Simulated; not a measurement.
Consider SrZrO3 (P4mm).

```xyz
5
Lattice="4.1769 0.0000 0.0000 0.0000 4.1769 0.0000 0.0000 0.0000 4.2750" Properties=species:S:1:pos:R:3 pbc="T T T"
Sr    2.0884    2.0884    2.3896
Zr    0.0000    0.0000    0.0197
O     0.0000    0.0000    2.0477
O     2.0884    0.0000    4.0643
O     0.0000    2.0884    4.0643
```

The cell and positions are those that the Materials Project relaxed with its own functionals (PBE, PBE+U or r2SCAN), kept fixed.

Gaps computed with an electronic-structure code without a self-energy: LDA 3.22 eV, LDA+SOC 3.22 eV, HSE06 4.84 eV and PBE0 5.60 eV. The mean ε∞ by LDA perturbation theory is 4.53.

Q: Estimate the G0W0@LDA gap with 4×4×4 mesh, 590 empty bands, screening to 230 eV, PAW set soft_1 files.

About 5.07 eV: on its mesh the run moves the gap from 3.22 eV by +1.85 eV. Among the scalar-relativistic levels given, HSE06 is nearest (−0.23 eV). One-shot corrections scale roughly with one over ε∞, here 0.22. Bands and cutoff are finite, so the gap is not at the basis limit. The miss can reach some tenths of an eV and take either sign; the mesh is an error of its own. The 4×4×4 mesh is coarse for this cell (its supercell is 17 Å along the shortest edge). The RPA ε∞ on it, from the LDA start, is 4.38 and 4.39; such meshes misread the long-range screening, most where the gap is narrow. The many-body steps are scalar-relativistic: spin-orbit coupling is not in them.

Measured cost of this study's runs, whether or not they are used above (SrZrO3, 5 atoms), all on 1 × NVIDIA H100 80GB HBM3 (shared by up to 6 runs) with 3 threads of AMD EPYC 7R13 (Zen 3), shared host:

| run | level | k-mesh | cutoff | empty bands | screening cutoff | frequencies | runs | wall time |
| --- | --- | --- | --- | --- | --- | --- | --- | --- |
| SCF and bands | LDA | 6×6×6 | 420 eV | – | – | – | 1 | 9.6 s |
| G0W0 | LDA | 4×4×4 | 420 eV to 930 eV | 97 to 590 | 69 eV to 230 eV | contour deformation; plasmon pole | 6 | 18 to 57 s each |
| SCF and bands | HSE06 | 4×4×4 | 420 eV | – | – | – | 1 | 22 s |
| SCF and bands | LDA, spin-orbit | 6×6×6 | 420 eV | – | – | – | 1 | 15 s |
| G0W0 | HSE06 | 4×4×4 | 420 eV | 274 | 138 eV | contour deformation | 1 | 58 s |
| SCF and optical response | LDA | 6×6×6 | 420 eV | – | – | – | 1 | 27 s |
| dielectric response | LDA | 6×6×6 | 420 eV | – | – | – | 1 | 39 s |
| G0W0 (altered settings) | LDA | 4×4×4 | 1142.9 eV | 78 | 100 eV | contour deformation | 1 | 19 s |
| SCF and bands | PBE0 | 4×4×4 | 420 eV | – | – | – | 1 | 27 s |
| G0W0 | PBE0 | 4×4×4 | 420 eV | 274 | 138 eV | contour deformation | 1 | 70 s |

[Paths, hosts, dates, memory and timing lines, banners, echoed tables and standing remarks are left out of the program output.]

[Logs are printed without paths, hosts, clocks, repeated set-up lines and the standing remarks that a program may print on its own settings, such as how far it seeks lower states.]

[Runs of the session that timed out or met a known fault of the program may be left out.]

[Cells called generated may have been cut or substituted from an entry of the Crystallography Open Database or the Materials Project.]

[Hosts, paths, dates, database ids (printed as entryN), source tags and the programs' standing remarks are cut or masked in the printed files.]
